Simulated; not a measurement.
# EuH2O2 (model structure): convergence and level of theory in optics, part 2 of 2

How far do the settings move the optical read-outs of EuH2O2 (model structure)? The cell was made here by substitution or stacking, whether or not such a phase is known.

DFT, PBE+U, plane-wave PAW, default files, scalar-relativistic, independent-particle optical response without local fields.

So far. Step 5 (Uniaxial strain, x -2.0 %): The static polarisability goes from 0.901 to 0.923 Å, the least direct gap goes from 1.23 to 1.13 eV, the onset goes from 3.57 to 3.48 eV and the strongest peak goes from 11.2 to 11.4 eV, at 1.8 times the base run's time. Step 7 (Scissors of 1 eV): The static polarisability goes from 0.901 to 0.796 Å, the least direct gap goes from 1.23 to 2.23 eV, the onset goes from 3.57 to 4.56 eV and the strongest peak goes from 11.2 to 12.2 eV, at about the same cost.

## 8. Functional PBEsol

Another local or semilocal functional on the same cell shows how much of the result is the choice of functional.

This step: DFT, PBEsol+U, plane-wave PAW, default files, scalar-relativistic, independent-particle optical response without local fields.

Input file input.yaml:

```yaml
crystal:
  lattice:
    - [3.9166177126, 0.0, 0.0]
    - [-1.9583088563, 3.391890436, 0.0]
    - [0.0, 0.0, 19.32]
  atoms:
    - { symbol: Eu, position: [0.6666666667, 0.3333333333, 0.5], spin: 7.0 }
    - { symbol: O, position: [0.0, 0.0, 0.5617052501] }
    - { symbol: O, position: [0.3333333333, 0.6666666667, 0.4382947499] }
    - { symbol: H, position: [0.0, 0.0, 0.6117977587] }
    - { symbol: H, position: [0.3333333333, 0.6666666667, 0.3882022413] }
magnetization:
  spin_polarized: true
kpoints:
  mp_grid: { grid: [8, 8, 1] }
scf:
  occupations: { method: gaussian, width: 0.02 }
hamiltonian:
  xc: pbesol
  pseudopotentials: { kind: paw }
  hubbard: [{ species: Eu, l: f, u_eff: 6 }]
output:
  optics:
    e_range: [0, 15]
    de: 0.05
    sigma: 0.05
    nscf_kmesh: { grid: [12, 12, 1] }
    bands: { spectra_wanted_up_to: 15 }
```

Started as:

```sh
> dft run input.yaml --threads 4 --pin off --max-ram 8192MiB --backend cpu --events-out ev --progress --plain --runs-dir out
```

Run time: 45 s. Hardware: 4 threads of Intel Xeon Platinum 8488C (Sapphire Rapids), shared host; peak memory 1.5 GiB; 2.6 min of CPU time.

Numbers from this step:

| Property | Result |
| --- | --- |
| absolute magnetization | 7.111 μB |
| site moments | 6.765, -0.01225, -0.01225, 2.73e-4, 2.73e-4 μB |
| static polarisability along x | 0.9234 Å |
| onset (0.5 % absorbance, or the direct gap if higher) | 3.467 eV |
| strongest absorbance peak | 11.15 eV |
| peak absorbance | 9.768 % |
| least direct gap on the mesh | 1.260 eV |
| bands summed | 77 |
| spectra valid up to | 19.63 eV |
| program's estimate of the k-sum error in Im epsilon | 0.18 % |
| electrons in the f-sum | 16.04 |

The absorbance of the free sheet has structure finer than the step of the table below, so its rows give means over 0.5 eV, whole bins alone (the curve runs from 0 to 15 eV). Peaks (eV: height): base run 7.95: 6.20, 10.50: 6.78, 11.25: 9.59, 11.70: 8.51, 12.05: 6.16, 12.80: 4.47, 14.75: 3.82; functional PBEsol 7.30: 5.06, 7.90: 6.36, 10.45: 6.93, 11.15: 9.77, 11.70: 8.27, 12.00: 6.38, 12.75: 4.74.

The runs together. Absorbance of the free sheet against photon energy; means over each step:

```
photon energy (eV)  base run (%)  functional PBEsol (%)
               0.5             0                      0
               1.0       0.00697                0.00344
               1.5        0.0808                 0.0847
               2.0        0.0696                 0.0667
               2.5        0.0996                  0.105
               3.0         0.114                  0.126
               3.5         0.420                  0.589
               4.0          2.03                   2.16
               4.5          2.20                   2.14
               5.0          1.84                   1.82
               5.5          1.64                   1.66
               6.0          1.49                   1.72
               6.5          2.29                   2.47
               7.0          3.61                   3.77
               7.5          4.26                   4.57
               8.0          5.30                   5.39
               8.5          3.78                   3.64
               9.0          3.26                   3.22
               9.5          3.71                   3.74
              10.0          4.91                   4.97
              10.5          5.82                   5.95
              11.0          7.85                   8.12
              11.5          7.48                   7.40
              12.0          5.48                   5.36
              12.5          3.47                   3.52
              13.0          3.61                   3.74
              13.5          3.15                   3.22
              14.0          2.86                   2.92
              14.5          3.19                   3.21
```

The static polarisability goes from 0.901 to 0.923 Å, the least direct gap goes from 1.23 to 1.26 eV, the onset goes from 3.57 to 3.47 eV and the strongest peak stays at 11.2 eV, at about the same cost.

## 9. Runs side by side

Missteps, static runs and runs along another axis are left out of this table.

Times are for 4 threads of Intel Xeon Platinum 8488C (Sapphire Rapids), shared host. The series side by side:

```
no.                        run  least direct gap on the mesh (eV)  static polarisability along x (Å)  onset (0.5 % absorbance, or the direct gap if higher) (eV)  strongest absorbance peak (eV)  time  memory (GiB)
  1                   spectrum                              1.234                             0.9011                                                       3.572                           11.25  39 s           1.6
  2         line width, 0.3 eV                              1.234                             0.9027                                                       3.519                           11.20  36 s           1.4
  3  uniaxial strain, x -2.0 %                              1.126                             0.9232                                                       3.475                           11.40  70 s           2.3
  4           scissors of 1 eV                              2.234                             0.7958                                                       4.559                           12.25  43 s           1.5
  5          functional PBEsol                              1.260                             0.9234                                                       3.467                           11.15  45 s           1.5
```

## 10. Outcome

| Property | Result |
| --- | --- |
| static polarisability along x | 0.901 Å |
| onset (0.5 % absorbance, or the direct gap if higher) | 3.57 eV |
| strongest absorbance peak | 11.2 eV |
| peak absorbance | 9.60 % |

In words: The static polarisability, missteps apart, moves most in “scissors of 1 eV” (-12 %), “functional PBEsol” (+2 %) and “uniaxial strain, x -2.0 %” (+2 %). It changes by under 1 % in “line width, 0.3 eV”. The absorbance passes 0.5 % only at 3.57 eV, 2.34 eV above the least direct gap: the lowest transitions are weak or forbidden for this polarisation, or few states take part. Across the runs of step 9 the least direct gap on the mesh runs from 1.13 eV (uniaxial strain, x -2.0 %) to 2.23 eV (scissors of 1 eV), while the wall time spans a factor of 1.9. Excitons and phonon-assisted transitions are missing, and so are local fields. In the base run ε includes the program's bounded estimate of what the bands above those summed add. Spin-orbit coupling is left out although heavy atoms are present. The magnetic state comes from one start and need not be the lowest. In the base run the cell is 19.3 Å high, and the in-plane polarisability is (ε − 1) times that height over 4π; a run in another cell uses its own height.

[Logs are printed without paths, hosts, clocks, repeated set-up lines and the standing remarks that a program may print on its own settings, such as how far it seeks lower states.]

[Hosts, paths, dates, database ids (printed as entryN), source tags and the programs' standing remarks are cut or masked in the printed files.]
